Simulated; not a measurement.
# N_i (6-fold void) (+1) in a 54-atom cell of AlN (F-43m)

How does the lattice of AlN (F-43m) respond to N_i (6-fold void) at charge +1, and which states lie at the filling edge? The model is a cell of 54 host atoms with 1 N put in.

Main program and level: unnamed code; plane-wave PAW DFT, r2SCAN; relaxation and single points of a defect supercell at fixed charge in a uniform background.

### 1. The structure

The cell holds 55 atoms: 27 Al and 28 N. Its edges and angles: a = 9.270 Å, b = 9.270 Å, c = 9.270 Å, α = 60.0°, β = 60.0°, γ = 60.0°. It derives from AlN (space group F-43m). Nearest the centre at fractional (0.875, 0.208, 0.208): N55 at 0.00 Å, N2 at 1.81 Å, N40 at 1.81 Å, N44 at 1.81 Å, Al7 at 1.81 Å, Al3 at 1.81 Å, Al45 at 1.81 Å, Al1 at 2.84 Å. The cell carries charge +1.

Structure file:

```xyz
55
Lattice="0.0000 6.5546 6.5546 6.5546 0.0000 6.5546 6.5546 6.5546 0.0000" Properties=species:S:1:pos:R:3 pbc="T T T"
Al    0.0000    0.0000    0.0000
N     1.0924    1.0924    1.0924
Al    2.1849    2.1849    0.0000
N     3.2773    3.2773    1.0924
Al    4.3698    4.3698    0.0000
N     5.4622    5.4622    1.0924
Al    2.1849    0.0000    2.1849
N     3.2773    1.0924    3.2773
Al    4.3698    2.1849    2.1849
N     5.4622    3.2773    3.2773
Al    6.5546    4.3698    2.1849
N     7.6471    5.4622    3.2773
Al    4.3698    0.0000    4.3698
N     5.4622    1.0924    5.4622
Al    6.5546    2.1849    4.3698
N     7.6471    3.2773    5.4622
Al    8.7395    4.3698    4.3698
N     9.8320    5.4622    5.4622
Al    0.0000    2.1849    2.1849
N     1.0924    3.2773    3.2773
Al    2.1849    4.3698    2.1849
N     3.2773    5.4622    3.2773
Al    4.3698    6.5546    2.1849
N     5.4622    7.6471    3.2773
Al    2.1849    2.1849    4.3698
N     3.2773    3.2773    5.4622
Al    4.3698    4.3698    4.3698
N     5.4622    5.4622    5.4622
Al    6.5546    6.5546    4.3698
N     7.6471    7.6471    5.4622
Al    4.3698    2.1849    6.5546
N     5.4622    3.2773    7.6471
Al    6.5546    4.3698    6.5546
N     7.6471    5.4622    7.6471
Al    8.7395    6.5546    6.5546
N     9.8320    7.6471    7.6471
Al    0.0000    4.3698    4.3698
N     1.0924    5.4622    5.4622
Al    2.1849    6.5546    4.3698
N     3.2773    7.6471    5.4622
Al    4.3698    8.7395    4.3698
N     5.4622    9.8320    5.4622
Al    2.1849    4.3698    6.5546
N     3.2773    5.4622    7.6471
Al    4.3698    6.5546    6.5546
N     5.4622    7.6471    7.6471
Al    6.5546    8.7395    6.5546
N     7.6471    9.8320    7.6471
Al    4.3698    4.3698    8.7395
N     5.4622    5.4622    9.8320
Al    6.5546    6.5546    8.7395
N     7.6471    7.6471    9.8320
Al    8.7395    8.7395    8.7395
N     9.8320    9.8320    9.8320
N     2.7311    7.1009    7.1009
```

Screening for the image-charge correction: ε∞ = 4.64, ε0 = 8.52, computed on the host (DFPT, PBEsol, on the r2SCAN cell), and a cell off the functional's own equilibrium shifts the ionic part.

The cell's shortest repeat is 9.3 Å.

### 2. Relaxation, r2SCAN

Each atom starts 0.05 Å or so off its site in a random direction: a symmetric start keeps its symmetry, and would miss off-centre moves and Jahn–Teller distortions. Forces are taken at one point at (¼, ¼, ¼). The cell holds 1 electron fewer than the neutral one, with a uniform background that keeps it neutral on the whole.

The input, qp1.relax/input.yaml:

```yaml
crystal:
  lattice:
    - [0.0, 6.55463774, 6.55463774]
    - [6.55463774, 0.0, 6.55463774]
    - [6.55463774, 6.55463774, 0.0]
  atoms:
    - { symbol: Al, position: [0.0, 0.0, 0.0] }
    - { symbol: "N", position: [0.08333333, 0.08333333, 0.08333333] }
    - { symbol: Al, position: [0.0, 0.0, 0.33333333] }
    - { symbol: "N", position: [0.08333333, 0.08333333, 0.41666667] }
    - { symbol: Al, position: [0.0, 0.0, 0.66666667] }
    - { symbol: "N", position: [0.08333333, 0.08333333, 0.75] }
    - { symbol: Al, position: [0.0, 0.33333333, 0.0] }
    - { symbol: "N", position: [0.08333333, 0.41666667, 0.08333333] }
    - { symbol: Al, position: [0.0, 0.33333333, 0.33333333] }
    - { symbol: "N", position: [0.08333333, 0.41666667, 0.41666667] }
    - { symbol: Al, position: [0.0, 0.33333333, 0.66666667] }
    - { symbol: "N", position: [0.08333333, 0.41666667, 0.75] }
    - { symbol: Al, position: [0.0, 0.66666667, 0.0] }
    - { symbol: "N", position: [0.08333333, 0.75, 0.08333333] }
    - { symbol: Al, position: [0.0, 0.66666667, 0.33333333] }
    - { symbol: "N", position: [0.08333333, 0.75, 0.41666667] }
    - { symbol: Al, position: [0.0, 0.66666667, 0.66666667] }
    - { symbol: "N", position: [0.08333333, 0.75, 0.75] }
    - { symbol: Al, position: [0.33333333, 0.0, 0.0] }
    - { symbol: "N", position: [0.41666667, 0.08333333, 0.08333333] }
    - { symbol: Al, position: [0.33333333, 0.0, 0.33333333] }
    - { symbol: "N", position: [0.41666667, 0.08333333, 0.41666667] }
    - { symbol: Al, position: [0.33333333, 0.0, 0.66666667] }
    - { symbol: "N", position: [0.41666667, 0.08333333, 0.75] }
    - { symbol: Al, position: [0.33333333, 0.33333333, 0.0] }
    - { symbol: "N", position: [0.41666667, 0.41666667, 0.08333333] }
    - { symbol: Al, position: [0.33333333, 0.33333333, 0.33333333] }
    - { symbol: "N", position: [0.41666667, 0.41666667, 0.41666667] }
    - { symbol: Al, position: [0.33333333, 0.33333333, 0.66666667] }
    - { symbol: "N", position: [0.41666667, 0.41666667, 0.75] }
    - { symbol: Al, position: [0.33333333, 0.66666667, 0.0] }
    - { symbol: "N", position: [0.41666667, 0.75, 0.08333333] }
    - { symbol: Al, position: [0.33333333, 0.66666667, 0.33333333] }
    - { symbol: "N", position: [0.41666667, 0.75, 0.41666667] }
    - { symbol: Al, position: [0.33333333, 0.66666667, 0.66666667] }
    - { symbol: "N", position: [0.41666667, 0.75, 0.75] }
    - { symbol: Al, position: [0.66666667, 0.0, 0.0] }
    - { symbol: "N", position: [0.75, 0.08333333, 0.08333333] }
    - { symbol: Al, position: [0.66666667, 0.0, 0.33333333] }
    - { symbol: "N", position: [0.75, 0.08333333, 0.41666667] }
    - { symbol: Al, position: [0.66666667, 0.0, 0.66666667] }
    - { symbol: "N", position: [0.75, 0.08333333, 0.75] }
    - { symbol: Al, position: [0.66666667, 0.33333333, 0.0] }
    - { symbol: "N", position: [0.75, 0.41666667, 0.08333333] }
    - { symbol: Al, position: [0.66666667, 0.33333333, 0.33333333] }
    - { symbol: "N", position: [0.75, 0.41666667, 0.41666667] }
    - { symbol: Al, position: [0.66666667, 0.33333333, 0.66666667] }
    - { symbol: "N", position: [0.75, 0.41666667, 0.75] }
    - { symbol: Al, position: [0.66666667, 0.66666667, 0.0] }
    - { symbol: "N", position: [0.75, 0.75, 0.08333333] }
    - { symbol: Al, position: [0.66666667, 0.66666667, 0.33333333] }
    - { symbol: "N", position: [0.75, 0.75, 0.41666667] }
    - { symbol: Al, position: [0.66666667, 0.66666667, 0.66666667] }
    - { symbol: "N", position: [0.75, 0.75, 0.75] }
    - { symbol: "N", position: [0.875, 0.208333, 0.208333] }
  host:
    repeats: [3, 3, 3]
    atoms:
      - { symbol: Al, position: [0.0, 0.0, 0.0] }
      - { symbol: "N", position: [0.25, 0.25, 0.25] }
total_charge: 1
basis:
  ecutwfc: 500
  xc_grid: 2
hamiltonian:
  xc: r2scan
kpoints:
  mp_grid: { grid: [1, 1, 1], shift: [0.25, 0.25, 0.25] }
scf:
  occupations: { method: fixed }
  max_iter: 100
output:
  forces: true
  charged_corrections:
    epsilon: 4.64
    static_epsilon: 8.52
    defect_position: [0.875, 0.208333, 0.208333]
relax:
  f_tol: 0.02
  max_steps: 80
  random_displacement: { amplitude: 0.05, seed: 8681 }
checkpoint:
  write: "../qp1.relax.run"
  compress: false
  write_wavefunctions: true
  write_every: 100000
```

On the command line:

```console
dft run input.yaml --threads 4 --pin off --max-ram 7536MiB --backend cpu --events-out ev --progress --plain --runs-dir out
```

Numbers of over 12 decimals in the logs are rounded to 6 here.

Log:

```text
[... repeated set-up lines and file paths are left out, and long positions are rounded to six places ...]
Engine: dft, aarch64-unknown-linux-gnu
Pseudopotentials: kind: paw
Pseudopotential: Al, paw, valence charge 3, recommended cutoff 500 eV (meta_gga), Al.paw
Pseudopotential: N, paw, valence charge 5, recommended cutoff 500 eV (meta_gga), N.paw
Functional definition: r2SCAN
  parameter k0 = 0.174
  parameter k1 = 0.065
  parameter a1 = 4.9479
  exchange = r2scan_x(k0 = k0, k1 = k1, a1 = a1)
  correlation = r2scan_c
Crystal: 55 atoms, lattice volume = 563.217 Å³
Basis set: ecut = 500 eV, 14331 PW (Γ), exchange–correlation on 144×144×144 points (8 copies of the dense FFT grid, shifted against one another)
Bands: 165, of which v1, the nominal top of the filled ones, is band 110 counted from 1 (109 counted from 0)
Symmetry: 1 space group operations
k-points: 1
Non-local potential: Al, projectors of the file, l = 0: 2, l = 1: 2, l = 2: 1
Non-local potential: N, projectors of the file, l = 0: 2, l = 1: 2, l = 2: 1
PAW form: soft (Blöchl's): semilocal exchange-correlation on the pseudo side does not see the compensation charge
PAW frozen core: Al, regenerated for the run's functional (the file was generated under x = pbe(κ = 0.804, μ = 0.219515), c = pbe(β = 0.066725))
PAW frozen core: N, regenerated for the run's functional (the file was generated under x = pbe(κ = 0.804, μ = 0.219515), c = pbe(β = 0.066725))
PAW one-centre angular grid: Al, 302 points (default); XC on 160 Gauss nodes
PAW one-centre angular grid: N, 302 points (default); XC on 160 Gauss nodes
Initial density: superposition of atomic densities (neutral atoms scaled as one to the charged cell's electrons: chi_scale 0, normalization atom), corrected by the library's trained network
Initial wavefunctions: pseudopotential atomic-orbital guess
Functional: x = r2scan, c = r2scan; τ floored in thin density (d = 2e-4 eV/Å³)
SCF iter   1: F=—  HF=-25446.085260 eV  |F-HF|=—  |Δ(HF+E_count)|=         —  Δρ=1.67e-2  dr2=2.04e0  dr2_τ=4.77e0  ethr=1.77e-3  ⟨swp⟩=5.0  Hψ=571  notcnv=0  defer=53
preconditioner: auto → Resta (q_TF=auto, 2.333 Å⁻¹)  ε∞=3.6  [insulator: Δε(μ)=1.337 eV  Ē_g=14.315 eV  n_scr=112 (ndim 8)  ℏωp=23.2 eV  f_vac=0.000  ε∞_Penn≈3.6]
SCF iter   2: F=—  HF=-25447.691380 eV  |F-HF|=—  |Δ(HF+E_count)|=    1.61e0  Δρ=8.03e-3  dr2=2.79e-1  dr2_τ=4.45e-2  ethr=9.26e-4  ⟨swp⟩=3.0  Hψ=274  notcnv=0  defer=53
SCF iter   3: F=—  HF=-25447.660376 eV  |F-HF|=—  |Δ(HF+E_count)|=   3.10e-2  Δρ=3.64e-3  dr2=5.94e-2  dr2_τ=7.01e-3  ethr=1.27e-4  ⟨swp⟩=3.0  Hψ=287  notcnv=0  defer=53
SCF iter   4: F=—  HF=-25447.655304 eV  |F-HF|=—  |Δ(HF+E_count)|=   5.07e-3  Δρ=1.61e-3  dr2=1.69e-2  dr2_τ=2.86e-3  ethr=2.70e-5  ⟨swp⟩=3.0  Hψ=230  notcnv=0  defer=53
SCF iter   5: F=—  HF=-25447.653299 eV  |F-HF|=—  |Δ(HF+E_count)|=   2.00e-3  Δρ=6.16e-4  dr2=2.48e-3  dr2_τ=3.01e-4  ethr=7.69e-6  ⟨swp⟩=3.0  Hψ=230  notcnv=0  defer=53
SCF iter   6: F=—  HF=-25447.652870 eV  |F-HF|=—  |Δ(HF+E_count)|=   4.29e-4  Δρ=2.20e-4  dr2=2.23e-4  dr2_τ=2.93e-5  ethr=1.13e-6  ⟨swp⟩=2.0  Hψ=275  notcnv=0  defer=53
SCF iter   7: F=—  HF=-25447.652921 eV  |F-HF|=—  |Δ(HF+E_count)|=   5.06e-5  Δρ=7.52e-5  dr2=2.75e-5  dr2_τ=4.49e-6  ethr=1.02e-7  ⟨swp⟩=2.0  Hψ=226  notcnv=0  defer=53
SCF iter   8: F=-25447.652924 eV  HF=-25447.652927 eV  |F-HF|=2.41e-6  |Δ(HF+E_count)|=   5.98e-6  Δρ=2.83e-5  dr2=4.79e-6  dr2_τ=6.43e-7  ethr=4.55e-9  ⟨swp⟩=4.0  Hψ=471  notcnv=0
SCF 1 converged in 8 iterations: F = -25447.652924 eV  dr2 = 4.79e-6
  greatest PAW one-centre occupation: 0.888 electrons in one spin orbital (limit 2), on the N atom at site 54 (counted from 0), in its partial waves of l = 0
relax step   1: F+E_penalty+E_count = -25447.65292416 eV  Δ(F+E_penalty+E_count) = +0.000e0 eV  max|allowed force component| = 7.536e0 eV/Å  Δτ_max = 0.0000 Å  (8 SCF iters, dr2 threshold 1.00e-5 eV, accepted)
[... the SCF cycles and remarks between the steps are left out from here to the last step ...]
relax step   2: F+E_penalty+E_count = -25449.92953393 eV  Δ(F+E_penalty+E_count) = -2.277e0 eV  max|allowed force component| = 4.384e0 eV/Å  Δτ_max = 0.0886 Å  (7 SCF iters, dr2 threshold 1.00e-4 eV, accepted)
relax step   3: F+E_penalty+E_count = -25450.92545530 eV  Δ(F+E_penalty+E_count) = -9.959e-1 eV  max|allowed force component| = 1.374e0 eV/Å  Δτ_max = 0.2000 Å  (6 SCF iters, dr2 threshold 1.00e-4 eV, accepted)
relax step   4: F+E_penalty+E_count = -25451.35298471 eV  Δ(F+E_penalty+E_count) = -4.275e-1 eV  max|allowed force component| = 1.605e0 eV/Å  Δτ_max = 0.2000 Å  (7 SCF iters, dr2 threshold 1.00e-4 eV, accepted)
relax step   5: F+E_penalty+E_count = -25451.45961730 eV  Δ(F+E_penalty+E_count) = -1.066e-1 eV  max|allowed force component| = 1.487e0 eV/Å  Δτ_max = 0.1395 Å  (6 SCF iters, dr2 threshold 1.00e-4 eV, accepted)
relax step   6: F+E_penalty+E_count = -25451.89873825 eV  Δ(F+E_penalty+E_count) = -4.391e-1 eV  max|allowed force component| = 7.454e-1 eV/Å  Δτ_max = 0.2000 Å  (7 SCF iters, dr2 threshold 1.00e-4 eV, accepted)
relax step   7: F+E_penalty+E_count = -25452.24102401 eV  Δ(F+E_penalty+E_count) = -3.423e-1 eV  max|allowed force component| = 9.577e-1 eV/Å  Δτ_max = 0.1954 Å  (7 SCF iters, dr2 threshold 1.00e-4 eV, accepted)
relax step   8: F+E_penalty+E_count = -25452.57275502 eV  Δ(F+E_penalty+E_count) = -3.317e-1 eV  max|allowed force component| = 1.135e0 eV/Å  Δτ_max = 0.1951 Å  (7 SCF iters, dr2 threshold 1.00e-4 eV, accepted)
relax step   9: F+E_penalty+E_count = -25452.78713044 eV  Δ(F+E_penalty+E_count) = -2.144e-1 eV  max|allowed force component| = 7.943e-1 eV/Å  Δτ_max = 0.1955 Å  (7 SCF iters, dr2 threshold 1.00e-4 eV, accepted)
relax step  10: F+E_penalty+E_count = -25453.00254754 eV  Δ(F+E_penalty+E_count) = -2.154e-1 eV  max|allowed force component| = 9.443e-1 eV/Å  Δτ_max = 0.2000 Å  (7 SCF iters, dr2 threshold 1.00e-4 eV, accepted)
relax step  11: F+E_penalty+E_count = -25453.14394567 eV  Δ(F+E_penalty+E_count) = -1.414e-1 eV  max|allowed force component| = 6.311e-1 eV/Å  Δτ_max = 0.0758 Å  (6 SCF iters, dr2 threshold 1.00e-4 eV, accepted)
relax step  12: F+E_penalty+E_count = -25453.31526262 eV  Δ(F+E_penalty+E_count) = -1.713e-1 eV  max|allowed force component| = 7.715e-1 eV/Å  Δτ_max = 0.2000 Å  (6 SCF iters, dr2 threshold 1.00e-4 eV, accepted)
relax step  13: F+E_penalty+E_count = -25453.35710592 eV  Δ(F+E_penalty+E_count) = -4.184e-2 eV  max|allowed force component| = 7.047e-1 eV/Å  Δτ_max = 0.0676 Å  (6 SCF iters, dr2 threshold 1.00e-4 eV, accepted)
relax step  14: F+E_penalty+E_count = -25453.37337769 eV  Δ(F+E_penalty+E_count) = -1.627e-2 eV  max|allowed force component| = 2.779e-1 eV/Å  Δτ_max = 0.0961 Å  (6 SCF iters, dr2 threshold 1.00e-4 eV, accepted)
relax step  15: F+E_penalty+E_count = -25453.28996196 eV  Δ(F+E_penalty+E_count) = +8.342e-2 eV  max|allowed force component| = 1.015e0 eV/Å  Δτ_max = 0.2000 Å  (6 SCF iters, dr2 threshold 1.20e-5 eV, rejected (line search))
relax step  16: F+E_penalty+E_count = -25453.38741278 eV  Δ(F+E_penalty+E_count) = -1.404e-2 eV  max|allowed force component| = 1.593e-1 eV/Å  Δτ_max = 0.0642 Å  (8 SCF iters, accepted)
relax step  17: F+E_penalty+E_count = -25453.38959120 eV  Δ(F+E_penalty+E_count) = -2.178e-3 eV  max|allowed force component| = 7.486e-2 eV/Å  Δτ_max = 0.0162 Å  (5 SCF iters, dr2 threshold 3.94e-6 eV, accepted)
relax step  18: F+E_penalty+E_count = -25453.39019224 eV  Δ(F+E_penalty+E_count) = -6.010e-4 eV  max|allowed force component| = 3.255e-2 eV/Å  Δτ_max = 0.0088 Å  (5 SCF iters, dr2 threshold 1.24e-6 eV, accepted)
SCF iter   1: F=—  HF=-25453.390559 eV  |F-HF|=—  |Δ(HF+E_count)|=         —  Δρ=2.23e-4  dr2=1.54e-4  dr2_τ=2.97e-4  ethr=9.60e-7  ⟨swp⟩=5.0  Hψ=328  notcnv=0  defer=53
SCF iter   2: F=—  HF=-25453.390568 eV  |F-HF|=—  |Δ(HF+E_count)|=   8.69e-6  Δρ=1.09e-4  dr2=3.39e-5  dr2_τ=1.07e-6  ethr=6.98e-8  ⟨swp⟩=2.0  Hψ=283  notcnv=0  defer=50
SCF iter   3: F=—  HF=-25453.390310 eV  |F-HF|=—  |Δ(HF+E_count)|=   2.58e-4  Δρ=2.20e-5  dr2=2.04e-6  dr2_τ=4.57e-7  ethr=1.54e-8  ⟨swp⟩=2.0  Hψ=225  notcnv=0  defer=50
SCF iter   4: F=—  HF=-25453.390310 eV  |F-HF|=—  |Δ(HF+E_count)|=   1.01e-8  Δρ=8.57e-6  dr2=3.34e-7  dr2_τ=4.35e-8  ethr=9.28e-10  ⟨swp⟩=2.0  Hψ=225  notcnv=0  defer=50
SCF iter   5: F=-25453.390310 eV  HF=-25453.390310 eV  |F-HF|=3.15e-8  |Δ(HF+E_count)|=   3.32e-8  Δρ=3.26e-6  dr2=5.97e-8  dr2_τ=9.00e-9  ethr=4.55e-11  ⟨swp⟩=4.0  Hψ=499  notcnv=0
SCF 19 converged in 5 iterations: F = -25453.390310 eV  dr2 = 5.97e-8
relax step  19: F+E_penalty+E_count = -25453.39030996 eV  Δ(F+E_penalty+E_count) = -1.177e-4 eV  max|allowed force component| = 1.052e-2 eV/Å  Δτ_max = 0.0021 Å  (5 SCF iters, accepted)
NSCF: frozen V_eff on 1 k-points
the band table was solved once a step of the walk had ended and its energy, with any forces and stress, was formed, with the checks that follow a solve (954 applications of the Hamiltonian). They found nothing against the state; [...]
iter 1 solved again at ethr=2.71e-11 eV; its pass at ethr=3.10e-3 eV (dr2=5.97e-8 eV) is discarded
SCF iter   1: F=—  HF=-25453.390310 eV  |F-HF|=—  |Δ(HF+E_count)|=         —  Δρ=3.26e-6  dr2=5.96e-8  dr2_τ=8.99e-9  ethr=2.71e-11  ⟨swp⟩=1.0  Hψ=459  notcnv=0
SCF iter   2: F=-25453.390310 eV  HF=-25453.390310 eV  |F-HF|=6.69e-10  |Δ(HF+E_count)|=   5.98e-9  Δρ=1.41e-6  dr2=1.00e-8  dr2_τ=2.14e-9  ethr=2.71e-11  ⟨swp⟩=4.0  Hψ=472  notcnv=0
SCF 20 converged in 2 iterations: F = -25453.390310 eV  dr2 = 1.00e-8
NSCF: frozen V_eff on 1 k-points
the band table was solved once a step of the walk had ended and its energy, with any forces and stress, was formed, with the checks that follow a solve (657 applications of the Hamiltonian). They found nothing against the state; [...]
SCF converged after 2 iterations
Free energy (F): -25453.390310 eV
Harris-Foulkes:  -25453.390310 eV  (|F-HF|=6.69e-10)
Internal energy: -25453.390310 eV  (E = F + TS)
E sigma→0 (E₀):  -25453.390310 eV
Fermi energy:    7.763841 eV
--- Per-component energies (eV) ---
  E_band       = 318.811074
  E_kinetic    = 4474.667316
  E_local      = -6336.211889  (includes V_loc(G=0)·N_el)
  E_nonlocal   = 1512.972429
  E_hartree    = 2219.584241
  E_xc         = -2721.821091
  E_vxc        = -3292.194955  (∫ρ·V_xc dr)
  E_paw        = -16397.324486  (= ΣΔE_a)
  E_vpaw       = -656.863503  (= ΣTr[D̂ρ^β])
  E_aug_tail   = 0.000472  (compensation charges beyond the density's cutoff)
  E_vtau       = 177.272505  (kinetic-family band-sum trace: ∫τ·v_τ [+ j·A + Jᵃ·Aᵃ] dr)
  E_ewald      = -8202.806577
  E_core_change = -2.450726  (= ΣΔE_core)
  E_smearing   = -0.000000  (= −TS)
  E_closure    = 0.000000  (closes the sum)
  E_deformation_potential = 17.392741  (in the stress; not in F)
  Σ components = -25453.390310   (vs F -25453.390310, Δ=0.00e0)
--- Forces (eV/Å), atoms counted from 1 ---
  atom   1  Al    -0.00049327     0.00024216    -0.00167404
  atom   2  N     -0.00583762     0.00427116    -0.00374431
  atom   3  Al    -0.00075833    -0.00035434    -0.00311387
  [... 3 atoms left out ...]
  atom   7  Al     0.00013509     0.00137926    -0.00122886
  [... 30 atoms left out ...]
  atom  38  N      0.00015324    -0.00213992    -0.00164580
  atom  39  Al     0.00015057     0.00087315    -0.00082197
  atom  40  N      0.00060978     0.00130327    -0.00148521
  [... 3 atoms left out ...]
  atom  44  N     -0.00033155     0.00594845    -0.00196498
  atom  45  Al     0.00442068    -0.00262188    -0.00667686
  [... 9 atoms left out ...]
  atom  55  N     -0.00640041    -0.00708510     0.00945054
  max |Σ_I F_I| component: 7.06e-2 eV/Å
--- Charged-cell corrections in eV (Makov–Payne, q = +1.000 e, ε = 8.520) ---
  F (periodic)     = -25453.390310  (uncorrected; the corrections below are reported, never added to it)
  E_corr1          = +0.295549  (monopole, q²α_M/2εL)
  F Makov-Payne    = -25453.094761  (F + E_corr1; no measured alignment; for a localised charge, not one spread in a band: unchecked)
  no potential alignment in this run, which stands beside a crystal: run the host's input off dft write-host-input, and read the two finished runs by dft place-levels (neither reads a slab, a wire or a sheet, whose cell leaves a vacuum)
--- Band table (eV) ---
  k-point 0: bands = ["-14.6618", "-8.7198", "-8.0387", "-7.7409", [... 157 left out ...] "18.3817", "18.6860", "18.7785", "18.9690"]
--- Relaxed structure (19 steps of the walk, 18 accepted, 0 SCFs on fresh bases) ---
  F+E_penalty+E_count = -25453.39030996 eV   max|allowed force component| = 1.052e-2 eV/Å
  atoms:
    - { symbol: Al, position: [0.003774, -0.002556, -0.002233] }
    - { symbol: N, position: [0.096458, 0.070053, 0.081878] }
    - { symbol: Al, position: [-0.000264, -0.000902, 0.332602] }
    [... 3 atoms left out ...]
    - { symbol: Al, position: [0.061034, 0.309450, -0.021207] }
    [... 30 atoms left out ...]
    - { symbol: N, position: [0.752183, 0.085730, 0.083203] }
    - { symbol: Al, position: [0.665396, -0.001609, 0.335234] }
    - { symbol: N, position: [0.748521, 0.078220, 0.421039] }
    [... 3 atoms left out ...]
    - { symbol: N, position: [0.686751, 0.444655, 0.106629] }
    - { symbol: Al, position: [0.659023, 0.325308, 0.355989] }
    [... 9 atoms left out ...]
    - { symbol: N, position: [0.838242, 0.347797, 0.123853] }
```

It took 2.5 min on 4 threads of Arm Neoverse V1, shared host; peak memory 1.2 GiB; 9.6 min of CPU time.

[end of part 1 of 2]

[Logs are printed without paths, hosts, clocks, repeated set-up lines and the standing remarks that a program may print on its own settings, such as how far it seeks lower states.]

[Hosts, paths, dates, database ids (printed as entryN), source tags and the programs' standing remarks are cut or masked in the printed files.]

[A defect's name tells the site on which it was built; relaxed atoms can leave that site.]

[For some hosts the program warned that the k-mesh of the response run may be too coarse for force constants and the static dielectric constant; such warnings are not shown here.]
